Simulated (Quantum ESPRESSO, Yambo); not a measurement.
Related calculations, starting from PbSe (Clausthalite).

Symmetry: Fm-3m, No. 225, cubic system. The conventional cell has a = 6.121 Å, b = 6.121 Å, c = 6.121 Å, α = 90.00°, β = 90.00°, γ = 90.00°. Nearest to Pb lie 6 Se at 3.06 Å. Nearest to Se lie 6 Pb at 3.06 Å. Farther neighbours and most contacts between anions are not listed.

```
Pb Se
1.0
     0.00000    3.06065    3.06065
     3.06065    0.00000    3.06065
     3.06065    3.06065    0.00000
Pb Se
1 1
Direct
  0.00000 0.00000 0.00000
  0.50000 0.50000 0.50000
```

The cell and positions come from the Crystallography Open Database and are kept as given unless a step says otherwise. Spin-orbit coupling is left out unless a run names it.

G0W0 on PBE (4×4×4 mesh, Godby-Needs plasmon pole) with the bands raised and the other setting held. Program: Yambo 5.3.0.

```
                             run  1000 / bands  G0W0 gap (eV)
262 bands, screening to 149.7 eV         3.817          0.409
194 bands, screening to 149.7 eV         5.155          0.384
 83 bands, screening to 149.7 eV         12.05          0.279
 52 bands, screening to 149.7 eV         19.23          0.154
 36 bands, screening to 149.7 eV         27.78          0.108
```

Question: Fit the values against 1000 / bands by a straight line and predict the withheld run, 134 bands, screening to 149.7 eV (1000 / bands = 7.463). How good is the prediction?

Least squares: the means are x = 13.61 and y = 0.267 eV; Σ(x − x̄)(y − ȳ) = -5.293 and Σ(x − x̄)² = 402.2, so the slope is -0.01316.

G0W0: 0.446 −0.01316 x eV, with an r.m.s. residual of 0.022 eV. It predicts 0.348 eV; the run gave 0.350 eV, a miss of +0.002 eV, 1 % of the range of the series. The miss is well under the scatter of the fit, which is partly luck.

With all rows in place the slope between neighbours lies between -0.01805 and -0.005437, so the series is no line and its intercept is not to be trusted; the two rows nearest to it give 0.478 eV.

Bands and cutoff are coupled, so one setting never gives the basis limit.

Limits: not at the basis limit; model gap, bands may invert with spin-orbit coupling; no spin-orbit coupling; coarse k mesh.

Wall times in the study that this comes from, which may hold more runs than are used here (PBE, PbSe, 2 atoms, cutoff 104 Ry), all on 8 MPI ranks of AMD EPYC 7R43 (Zen 3), shared host:

| program | run | k-mesh | bands | wall time |
| --- | --- | --- | --- | --- |
| Quantum ESPRESSO's pw.x | SCF | 6×6×6 | – | 7.7 s |
| Quantum ESPRESSO's pw.x | states at fixed density | 4×4×4 | 262 | 18 s |

Each time is that of one step. Some steps read the files of earlier runs, which need not all be listed here.

[Paths, hosts, dates, memory and timing lines, banners, echoed tables and standing remarks are left out of the program output.]

[Logs are printed without paths, hosts, clocks, repeated set-up lines and the standing remarks that a program may print on its own settings, such as how far it seeks lower states.]

[Runs of the session that timed out or met a known fault of the program may be left out.]

[Hosts, paths, dates, database ids (printed as entryN), source tags and the programs' standing remarks are cut or masked in the printed files.]

[This study's Quantum ESPRESSO runs used version 7.5.]
